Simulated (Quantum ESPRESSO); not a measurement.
# SiC (Moissanite 3C): what a setting does to the phonons, part 2 of 8

Aim: how the phonons of SiC (Moissanite 3C) move with one setting, and at what cost.

Quantum ESPRESSO 7.5; DFT LDA, scalar-relativistic, plane waves, PseudoDojo norm-conserving pseudopotentials.

So far. Step 2 (A first look): A gap of 1.3 eV opens on this mesh, so the crystal is taken as an insulator; the start stands at -5.0 GPa. Step 4 (Ground state): The cell stands at -0.016 GPa, close enough for phonons. The relaxed cell has a = 4.325 Å (conventional setting).

## (5) Linear response at Γ

At q = 0 one unit cell holds all displacements; symmetry groups them into irreducible representations that are solved one by one. The response to a field gives ε∞ and the Born charges, which polar modes need.

Input file ph.in:

```
phonons
&INPUTPH
  prefix = 'x'
  outdir = './tmp'
  fildyn = 'g.dyn'
  tr2_ph = 1.0d-18
  epsil  = .true.
/
0.000000000000 0.000000000000 0.000000000000
```

Command:

```bash
> OMP_NUM_THREADS=1 mpirun -n 4 ph.x -nk 4 -in ph.in > ph.out
```

The log of the run:

```text
[banners, grids, parts of the stress and lines that vanish by symmetry left out]
[banner, memory and clock lines left out]
Program PHONON v.7.5

     ./tmp/x.save/

     IMPORTANT: XC functional enforced from input :
     Exchange-correlation= PW
                           (   1   4   0   0   0   0   0)
     Any further DFT definition will be discarded
     Please, verify this is what you really want

     G-vector sticks info

     Reading collected, re-writing distributed wavefunctions in ./tmp/

     Number and degeneracy of irreps per q-point
       N         xq(1)         xq(2)         xq(3)   N irreps
       1   0.000000000   0.000000000   0.000000000       2
        3   3

     Calculation of q =    0.0000000   0.0000000   0.0000000

     phonons

     bravais-lattice index     =            0
     lattice parameter (alat)  =       5.7796  a.u.
     unit-cell volume          =     136.5110 (a.u.)^3
     number of atoms/cell      =            2
     number of atomic types    =            2
     kinetic-energy cut-off    =      82.0000  Ry
     charge density cut-off    =     328.0000  Ry
     convergence threshold     =      1.0E-18
     beta                      =       0.7000
     number of iterations used =            4
     Exchange-correlation= PW
                           (   1   4   0   0   0   0   0)

     celldm(1)=    5.77955  celldm(2)=    0.00000  celldm(3)=    0.00000
     celldm(4)=    0.00000  celldm(5)=    0.00000  celldm(6)=    0.00000

     crystal axes: (cart. coord. in units of alat)
               a(1) = ( -0.7071  0.0000  0.7071 )
               a(2) = (  0.0000  0.7071  0.7071 )
               a(3) = ( -0.7071  0.7071  0.0000 )

     reciprocal axes: (cart. coord. in units 2 pi/alat)
               b(1) = ( -0.7071 -0.7071  0.7071 )
               b(2) = (  0.7071  0.7071  0.7071 )
               b(3) = ( -0.7071  0.7071 -0.7071 )

     Atoms inside the unit cell:

     Cartesian axes

     site n.  atom      mass           positions (alat units)
        1  Si     28.0850   tau(    1) = (    0.00000    0.00000    0.00000  )
        2  C      12.0110   tau(    2) = (   -0.35355    0.35355    0.35355  )

     Computing dynamical matrix for
                    q = (   0.0000000   0.0000000   0.0000000 )

     25 Sym.Ops. (with q -> -q+G )

     G cutoff =  277.5253  (  13731 G-vectors)     FFT grid: ( 36, 36, 36)
     number of k points=    72
                       cart. coord. in units 2pi/alat
        k(    1) = (   0.0000000   0.0000000   0.0000000), wk =   0.0011574
        k(    2) = (  -0.0589256   0.0589256  -0.0589256), wk =   0.0092593
        k(    3) = (  -0.1178511   0.1178511  -0.1178511), wk =   0.0092593
        [... further k-points left out ...]

     PseudoPot. # 1 for Si read from file:
     ./pseudo/Si.upf
     Pseudo is Norm-conserving + core correction, Zval =  4.0
     Using radial grid of 1510 points,  6 beta functions with:
                l(1) =   0
                l(2) =   0
                l(3) =   1
                l(4) =   1
                l(5) =   2
                l(6) =   2

     PseudoPot. # 2 for C  read from file:
     ./pseudo/C.upf
     Pseudo is Norm-conserving + core correction, Zval =  4.0
     Using radial grid of 1234 points,  4 beta functions with:
                l(1) =   0
                l(2) =   0
                l(3) =   1
                l(4) =   1

     Mode symmetry, T_d (-43m)  point group:

     Electric field:
     Dielectric constant
     Born effective charges as d Force / d E

     Atomic displacements:
     There are    2 irreducible representations

     Representation     1      3 modes -  To be done

     Representation     2      3 modes -  To be done

     Alpha used in Ewald sum =   2.8000

     Electric Fields Calculation

      iter #   1   av.it.:   6.8
      thresh= 1.000E-02 alpha_mix =  0.700 |ddv_scf|^2 =  7.689E-08

      iter #   2   av.it.:  11.5
      thresh= 2.773E-05 alpha_mix =  0.700 |ddv_scf|^2 =  7.599E-10

      iter #   3   av.it.:  11.8
      thresh= 2.757E-06 alpha_mix =  0.700 |ddv_scf|^2 =  4.043E-11

      iter #   4   av.it.:  11.9
      thresh= 6.359E-07 alpha_mix =  0.700 |ddv_scf|^2 =  2.773E-13

      iter #   5   av.it.:  11.2
      thresh= 5.266E-08 alpha_mix =  0.700 |ddv_scf|^2 =  3.791E-15

      iter #   6   av.it.:  11.0
      thresh= 6.157E-09 alpha_mix =  0.700 |ddv_scf|^2 =  5.980E-17

      iter #   7   av.it.:  11.7
      thresh= 7.733E-10 alpha_mix =  0.700 |ddv_scf|^2 =  1.743E-20

     End of electric fields calculation

          Dielectric constant in cartesian axis

          (       6.878381811      -0.000000000      -0.000000000 )
          (      -0.000000000       6.878381811      -0.000000000 )
          (      -0.000000000      -0.000000000       6.878381811 )

          Effective charges (d Force / dE) in cartesian axis without acoustic sum rule applied (asr)

           atom    1  Si    Mean Z*:        2.72210
      Ex  (        2.72210       -0.00000       -0.00000 )
      Ey  (       -0.00000        2.72210        0.00000 )
      Ez  (       -0.00000        0.00000        2.72210 )
           atom    2  C     Mean Z*:       -2.72355
      Ex  (       -2.72355        0.00000        0.00000 )
      Ey  (        0.00000       -2.72355       -0.00000 )
      Ez  (        0.00000       -0.00000       -2.72355 )

          Effective charges Sum: Mean:       -0.00145
             -0.00145        0.00000        0.00000
             -0.00000       -0.00145       -0.00000
              0.00000       -0.00000       -0.00145

          Effective charges (d Force / dE) in cartesian axis with asr applied:
           atom    1  Si    Mean Z*:        2.72283
      E*x (        2.72283       -0.00000       -0.00000 )
      E*y (       -0.00000        2.72283        0.00000 )
      E*z (       -0.00000        0.00000        2.72283 )
           atom    2  C     Mean Z*:       -2.72283
      E*x (       -2.72283        0.00000        0.00000 )
      E*y (        0.00000       -2.72283       -0.00000 )
      E*z (        0.00000       -0.00000       -2.72283 )

     Representation #   1 modes #   1   2   3

     Self-consistent Calculation

      iter #   1   av.it.:   7.3
      thresh= 1.000E-02 alpha_mix =  0.700 |ddv_scf|^2 =  2.144E-07

      iter #   2   av.it.:  11.8
      thresh= 4.631E-05 alpha_mix =  0.700 |ddv_scf|^2 =  2.194E-09

      iter #   3   av.it.:  12.0
      thresh= 4.684E-06 alpha_mix =  0.700 |ddv_scf|^2 =  4.777E-11

      iter #   4   av.it.:  12.1
      thresh= 6.911E-07 alpha_mix =  0.700 |ddv_scf|^2 =  2.468E-13

      iter #   5   av.it.:  11.6
      thresh= 4.968E-08 alpha_mix =  0.700 |ddv_scf|^2 =  5.023E-15

      iter #   6   av.it.:  11.7
      thresh= 7.087E-09 alpha_mix =  0.700 |ddv_scf|^2 =  2.787E-17

      iter #   7   av.it.:  11.7
      thresh= 5.280E-10 alpha_mix =  0.700 |ddv_scf|^2 =  1.617E-19

     End of self-consistent calculation

     Convergence has been achieved

     Representation #   2 modes #   4   5   6

     Self-consistent Calculation

      iter #   1   av.it.:   5.9
      thresh= 1.000E-02 alpha_mix =  0.700 |ddv_scf|^2 =  6.229E-09

      iter #   2   av.it.:  11.8
      thresh= 7.893E-06 alpha_mix =  0.700 |ddv_scf|^2 =  2.874E-10

      iter #   3   av.it.:  11.7
      thresh= 1.695E-06 alpha_mix =  0.700 |ddv_scf|^2 =  1.031E-11

      iter #   4   av.it.:  11.9
      thresh= 3.211E-07 alpha_mix =  0.700 |ddv_scf|^2 =  6.692E-14

      iter #   5   av.it.:  11.9
      thresh= 2.587E-08 alpha_mix =  0.700 |ddv_scf|^2 =  1.741E-15

      iter #   6   av.it.:  12.2
      thresh= 4.172E-09 alpha_mix =  0.700 |ddv_scf|^2 =  5.135E-18

      iter #   7   av.it.:  11.8
      thresh= 2.266E-10 alpha_mix =  0.700 |ddv_scf|^2 =  1.598E-19

     End of self-consistent calculation

     Convergence has been achieved

     Number of q in the star =    1
     List of q in the star:
          1   0.000000000   0.000000000   0.000000000

          Dielectric constant in cartesian axis

          (       6.878381811      -0.000000000      -0.000000000 )
          (      -0.000000000       6.878381811      -0.000000000 )
          (      -0.000000000      -0.000000000       6.878381811 )

          Effective charges (d Force / dE) in cartesian axis without acoustic sum rule applied (asr)

           atom    1  Si    Mean Z*:        2.72210
      Ex  (        2.72210       -0.00000       -0.00000 )
      Ey  (       -0.00000        2.72210        0.00000 )
      Ez  (       -0.00000        0.00000        2.72210 )
           atom    2  C     Mean Z*:       -2.72355
      Ex  (       -2.72355        0.00000        0.00000 )
      Ey  (        0.00000       -2.72355       -0.00000 )
      Ez  (        0.00000       -0.00000       -2.72355 )

          Effective charges Sum: Mean:       -0.00145
             -0.00145        0.00000        0.00000
             -0.00000       -0.00145       -0.00000
              0.00000       -0.00000       -0.00145

          Effective charges (d Force / dE) in cartesian axis with asr applied:
           atom    1  Si    Mean Z*:        2.72283
      E*x (        2.72283       -0.00000       -0.00000 )
      E*y (       -0.00000        2.72283        0.00000 )
      E*z (       -0.00000        0.00000        2.72283 )
           atom    2  C     Mean Z*:       -2.72283
      E*x (       -2.72283        0.00000        0.00000 )
      E*y (        0.00000       -2.72283       -0.00000 )
      E*z (        0.00000       -0.00000       -2.72283 )

     Diagonalizing the dynamical matrix

     q = (    0.000000000   0.000000000   0.000000000 )

 **************************************************************************
     freq (    1) =      -0.033353 [THz] =      -1.112539 [cm-1]
     freq (    2) =      -0.033353 [THz] =      -1.112539 [cm-1]
     freq (    3) =      -0.033353 [THz] =      -1.112539 [cm-1]
     freq (    4) =      23.933136 [THz] =     798.323485 [cm-1]
     freq (    5) =      23.933136 [THz] =     798.323485 [cm-1]
     freq (    6) =      23.933136 [THz] =     798.323485 [cm-1]
 **************************************************************************

     Mode symmetry, T_d (-43m)  point group:

     freq (   1-   3) =         -1.1  [cm-1]   --> T_2  G_15 P_4   I+R
     freq (   4-   6) =        798.3  [cm-1]   --> T_2  G_15 P_4   I+R
```

Run time: 30 s. Hardware: 4 MPI ranks of Intel Xeon 6975P-C (Granite Rapids), shared host.

This step gave:

* miss of the charge sum rule: 0.001450 e
* largest acoustic frequency at the zone centre before the sum rule: -1.11 cm⁻¹
* highest optical zone-centre mode (no LO-TO term): 798.3 cm⁻¹
* lowest optical zone-centre mode: 798.3 cm⁻¹
* mean high-frequency dielectric constant: 6.878
* largest Born charge in size (third of the trace): 2.724 e

Born charge (rows field, columns displacement), before the sum rule (e), principal values of the symmetric part by kind of site:

| atom | atoms with these values | low | middle | high | mean |
| --- | --- | --- | --- | --- | --- |
| Si1 | 1 | 2.72 | 2.72 | 2.72 | 2.72 |
| C2 | 1 | -2.72 | -2.72 | -2.72 | -2.72 |

In full for Si1:

```
2.72 0.00 0.00
0.00 2.72 0.00
0.00 0.00 2.72
```

High-frequency dielectric tensor:

```
6.88 0.00 0.00
0.00 6.88 0.00
0.00 0.00 6.88
```

The acoustic modes at Γ come out as far as 1.1 cm⁻¹ from zero, where they should vanish, a small numerical error; the Born charges miss their sum rule by 0.0014 e, which is good.

## (6) Modes with the sum rule

A rigid shift of the crystal must cost nothing, but grids and finite bases break this; the acoustic sum rule is imposed before the matrix is diagonalised again. With Born charges the intensities follow, and the static dielectric tensor.

Input file dynmat.in:

```
&INPUT
  fildyn = 'g.dyn'
  asr    = 'simple'
  fileig = 'dynmat.eig'
  lperm  = .true.
/
```

Command:

```bash
> dynmat.x -in dynmat.in > dynmat.out
```

The log of the run:

```text
[banner, memory and clock lines left out]
Program DYNMAT v.7.5

     Reading Dynamical Matrix from file g.dyn
     ...Force constants read
     ...epsilon and Z* read
     A direction for q was not specified:TO-LO splitting will be absent

     Polarizability (A^3 units)
     multiply by 0.337899 for Clausius-Mossotti correction
         9.462785   -0.000000   -0.000000
        -0.000000    9.462785   -0.000000
        -0.000000   -0.000000    9.462785

     IR activities are in (D/A)^2/amu units

# mode   [cm-1]    [THz]      IR
    1     -0.00   -0.0000    0.0000
    2     -0.00   -0.0000    0.0000
    3      0.00    0.0000    0.0000
    4    798.33   23.9332   20.3309
    5    798.33   23.9332   20.3309
    6    798.33   23.9332   20.3309

Electronic dielectric permittivity tensor (relative, adimensional)
         6.878382   -0.000000   -0.000000
        -0.000000    6.878382   -0.000000
        -0.000000   -0.000000    6.878382

 ... with zone-center polar mode contributions
        10.241780    0.000000   -0.000000
         0.000000   10.241780   -0.000000
         0.000000    0.000000   10.241780
```

Wall time 0.68 s (1 thread).

Numbers from this step:

```yaml
mean_static_dielectric_constant: 10.24
```

Unit eigenvectors of the mass-weighted matrix after the sum rule; no LO-TO term. The modes at Γ (shares of kinetic energy by element, %):

| mode | frequency (cm⁻¹) | symmetry | Si % | C % |
| --- | --- | --- | --- | --- |
| 1 | 0.0 | acoustic | 70 | 30 |
| 2 | 0.0 | acoustic | 70 | 30 |
| 3 | 0.0 | acoustic | 70 | 30 |
| 4 | 798.3 | T2 | 30 | 70 |
| 5 | 798.3 | T2 | 30 | 70 |
| 6 | 798.3 | T2 | 30 | 70 |

Displacements in mode 6 (798.3 cm⁻¹), the largest set to 1:
```
Si1 -0.33  0.00 -0.43
C2   0.76  0.00  1.00
```

Degenerate modes summed, no LO-TO term. Lines of the infrared spectrum (strongest = 100):

| position (cm⁻¹) | lines merged | label | IR intensity, relative |
| --- | --- | --- | --- |
| 798 | 3 | T2 | 100 |

Static dielectric tensor (ions relaxed, fixed cell):

```
10.24  0.00  0.00
 0.00 10.24  0.00
 0.00  0.00 10.24
```

The rule moves no optical mode by more than 0.1 cm⁻¹.

## (7) Modes along a direction of q (1 0 0)

A longitudinal polar mode sets up a macroscopic field that stiffens it; the term hangs on the direction from which q goes to zero.

Input file dynmat.in:

```
&INPUT
  fildyn = 'g.dyn'
  asr    = 'simple'
  fileig = 'dynmat.eig'
  q(1)   = 1.0
  q(2)   = 0.0
  q(3)   = 0.0
/
```

Command:

```bash
> dynmat.x -in dynmat.in > dynmat.out
```

The log of the run:

```text
[banner, memory and clock lines left out]
Program DYNMAT v.7.5

     Reading Dynamical Matrix from file g.dyn
     ...Force constants read
     ...epsilon and Z* read

     Polarizability (A^3 units)
     multiply by 0.337899 for Clausius-Mossotti correction
         9.462785   -0.000000   -0.000000
        -0.000000    9.462785   -0.000000
        -0.000000   -0.000000    9.462785

     IR activities are in (D/A)^2/amu units

# mode   [cm-1]    [THz]      IR
    1     -0.00   -0.0000    0.0000
    2      0.00    0.0000    0.0000
    3      0.00    0.0000    0.0000
    4    798.33   23.9332   20.3309
    5    798.33   23.9332   20.3309
    6    974.15   29.2042   20.3309
```

Wall time 0.73 s (1 thread).

Numbers from this step:

```yaml
highest_mode_moved_by_the_lo_to_term: 974.1 cm⁻¹
```

Zone-centre frequencies as printed; negative means imaginary. Modes:

| mode | frequency (cm⁻¹) |
| --- | --- |
| 1 | 0 |
| 2 | 0 |
| 3 | 0 |
| 4 | 798.3 |
| 5 | 798.3 |
| 6 | 974.1 |

The field moves one mode, from 798 to 974 cm⁻¹; the others stay.

## (8) Ground state, cutoff 29 Ry

Energy, stress and frequencies converge at unlike rates, so the cutoff is scanned on the frequencies themselves.

Input file scf.in:

```
&CONTROL
  calculation = 'scf'
  prefix      = 'x'
  outdir      = './tmp'
  pseudo_dir  = './pseudo'
  tprnfor     = .true.
  tstress     = .true.
/
&SYSTEM
  ibrav       = 0
  nat         = 2
  ntyp        = 2
  ecutwfc     = 29.0
  occupations = 'fixed'
  nbnd        = 6
/
&ELECTRONS
  conv_thr         = 1.0d-12
  mixing_beta      = 0.7
  electron_maxstep = 100
/
ATOMIC_SPECIES
 Si     28.0850  Si.upf
 C      12.0110  C.upf
CELL_PARAMETERS angstrom
    -2.162620712    0.000000000    2.162620712
     0.000000000    2.162620712    2.162620712
    -2.162620712    2.162620712    0.000000000
ATOMIC_POSITIONS crystal
 Si     0.000000000   0.000000000   0.000000000
 C      0.250000000   0.250000000   0.250000000
K_POINTS automatic
 12 12 12 0 0 0
```

Command:

```bash
> OMP_NUM_THREADS=1 mpirun -n 4 pw.x -nk 4 -in scf.in > scf.out
```

The log of the run:

```text
[banners, grids, parts of the stress and lines that vanish by symmetry left out]
[banner, memory and clock lines left out]
Program PWSCF v.7.5

[...]
kinetic-energy cutoff     =      29.0000  Ry
     charge density cutoff     =     116.0000  Ry
     scf convergence threshold =      1.0E-12
[...]
Exchange-correlation= SLA  PW   NOGX NOGC
                           (   1   4   0   0   0   0   0)
[...]
24 Sym. Ops. (no inversion) found
[...]
number of k points=    72
[...]
c_bands:  1 eigenvalues not converged
[...]
End of self-consistent calculation
[...]
highest occupied, lowest unoccupied level (ev):     9.7728   10.8957
!    total energy              =     -20.48862479 Ry
[...]
convergence has been achieved in  12 iterations
[...]
atom    1 type  1   force =    -0.00000000    0.00000000   -0.00000000
     atom    2 type  2   force =    -0.00000000   -0.00000000    0.00000000
     Total force =     0.000000     Total SCF correction =     0.000000
[...]
total   stress  (Ry/bohr**3)                   (kbar)     P=     -253.23
[...]
XML data file, charge density, pseudopotentials, collected wavefunctions
```

Wall time 1.6 s (4 MPI ranks); 5.5 s of CPU time.

## (9) Linear response at Γ, cutoff 29 Ry

It starts from a fresh copy of the ground state of step 8.

Edit ph.in of step 5 so:

```diff
@@ -4,3 +4,3 @@
   outdir = './tmp'
-  fildyn = 'g.dyn'
+  fildyn = 's.dyn'
   tr2_ph = 1.0d-18
```

Command:

```bash
> OMP_NUM_THREADS=1 mpirun -n 4 ph.x -nk 4 -in ph.in > ph.out
```

The log of the run:

```text
[banners, grids, parts of the stress and lines that vanish by symmetry left out]
[banner, memory and clock lines left out]
Program PHONON v.7.5

[...]
Exchange-correlation= PW
                           (   1   4   0   0   0   0   0)
[...]
kinetic-energy cut-off    =      29.0000  Ry
     charge density cut-off    =     116.0000  Ry
     convergence threshold     =      1.0E-18
[...]
Exchange-correlation= PW
                           (   1   4   0   0   0   0   0)
[...]
q = (   0.0000000   0.0000000   0.0000000 )
     25 Sym.Ops. (with q -> -q+G )
     G cutoff =   98.1492  (   2891 G-vectors)     FFT grid: ( 20, 20, 20)
     number of k points=    72
[...]
Mode symmetry, T_d (-43m)  point group:
[...]
Dielectric constant
[...]
End of electric fields calculation
          Dielectric constant in cartesian axis
          (       7.125549441      -0.000000000       0.000000000 )
[...]
Ey  (       -0.00000        2.68334        0.00000 )
      Ez  (       -0.00000        0.00000        2.68334 )
           atom    2  C     Mean Z*:       -2.68929
      Ex  (       -2.68929        0.00000        0.00000 )
      Ey  (        0.00000       -2.68929        0.00000 )
      Ez  (       -0.00000        0.00000       -2.68929 )
          Effective charges Sum: Mean:       -0.00594
[...]
Effective charges (d Force / dE) in cartesian axis with asr applied:
           atom    1  Si    Mean Z*:        2.68632
[...]
atom    2  C     Mean Z*:       -2.68632
[...]
q = (    0.000000000   0.000000000   0.000000000 )
[...]
freq (    1) =      -0.034483 [THz] =      -1.150224 [cm-1]
     freq (    2) =      -0.034483 [THz] =      -1.150224 [cm-1]
     freq (    3) =      -0.034483 [THz] =      -1.150224 [cm-1]
     freq (    4) =      24.300322 [THz] =     810.571475 [cm-1]
     freq (    5) =      24.300322 [THz] =     810.571475 [cm-1]
     freq (    6) =      24.300322 [THz] =     810.571475 [cm-1]
[...]
Mode symmetry, T_d (-43m)  point group:
     freq (   1-   3) =         -1.2  [cm-1]   --> T_2  G_15 P_4   I+R
     freq (   4-   6) =        810.6  [cm-1]   --> T_2  G_15 P_4   I+R
```

Run time: 5.3 s. Hardware: 4 MPI ranks.

## (10) Self-consistent run for the response, cutoff 41 Ry

Edit scf.in of step 8 so:

```diff
@@ -12,3 +12,3 @@
   ntyp        = 2
-  ecutwfc     = 29.0
+  ecutwfc     = 41.0
   occupations = 'fixed'
```

Command:

```bash
> OMP_NUM_THREADS=1 mpirun -n 4 pw.x -nk 4 -in scf.in > scf.out
```

The log of the run:

```text
[banners, grids, parts of the stress and lines that vanish by symmetry left out]
[banner, memory and clock lines left out]
Program PWSCF v.7.5

[...]
kinetic-energy cutoff     =      41.0000  Ry
     charge density cutoff     =     164.0000  Ry
     scf convergence threshold =      1.0E-12
[...]
Exchange-correlation= SLA  PW   NOGX NOGC
                           (   1   4   0   0   0   0   0)
[...]
24 Sym. Ops. (no inversion) found
[...]
number of k points=    72
[...]
c_bands:  1 eigenvalues not converged
[...]
End of self-consistent calculation
[...]
highest occupied, lowest unoccupied level (ev):     9.5882   10.8541
!    total energy              =     -20.59279609 Ry
[...]
convergence has been achieved in  12 iterations
[...]
atom    1 type  1   force =     0.00000000   -0.00000000   -0.00000000
     atom    2 type  2   force =    -0.00000000   -0.00000000    0.00000000
     Total force =     0.000000     Total SCF correction =     0.000000
[...]
total   stress  (Ry/bohr**3)                   (kbar)     P=     -121.32
[...]
XML data file, charge density, pseudopotentials, collected wavefunctions
```

Elapsed: 2.4 s, on 4 MPI ranks.

[end of part 2 of 8]

[Host names and launcher messages were left out of these logs when they were recorded.]

[Logs are printed without paths, hosts, clocks, repeated set-up lines and the standing remarks that a program may print on its own settings, such as how far it seeks lower states.]

[Hosts, paths, dates, database ids (printed as entryN), source tags and the programs' standing remarks are cut or masked in the printed files.]
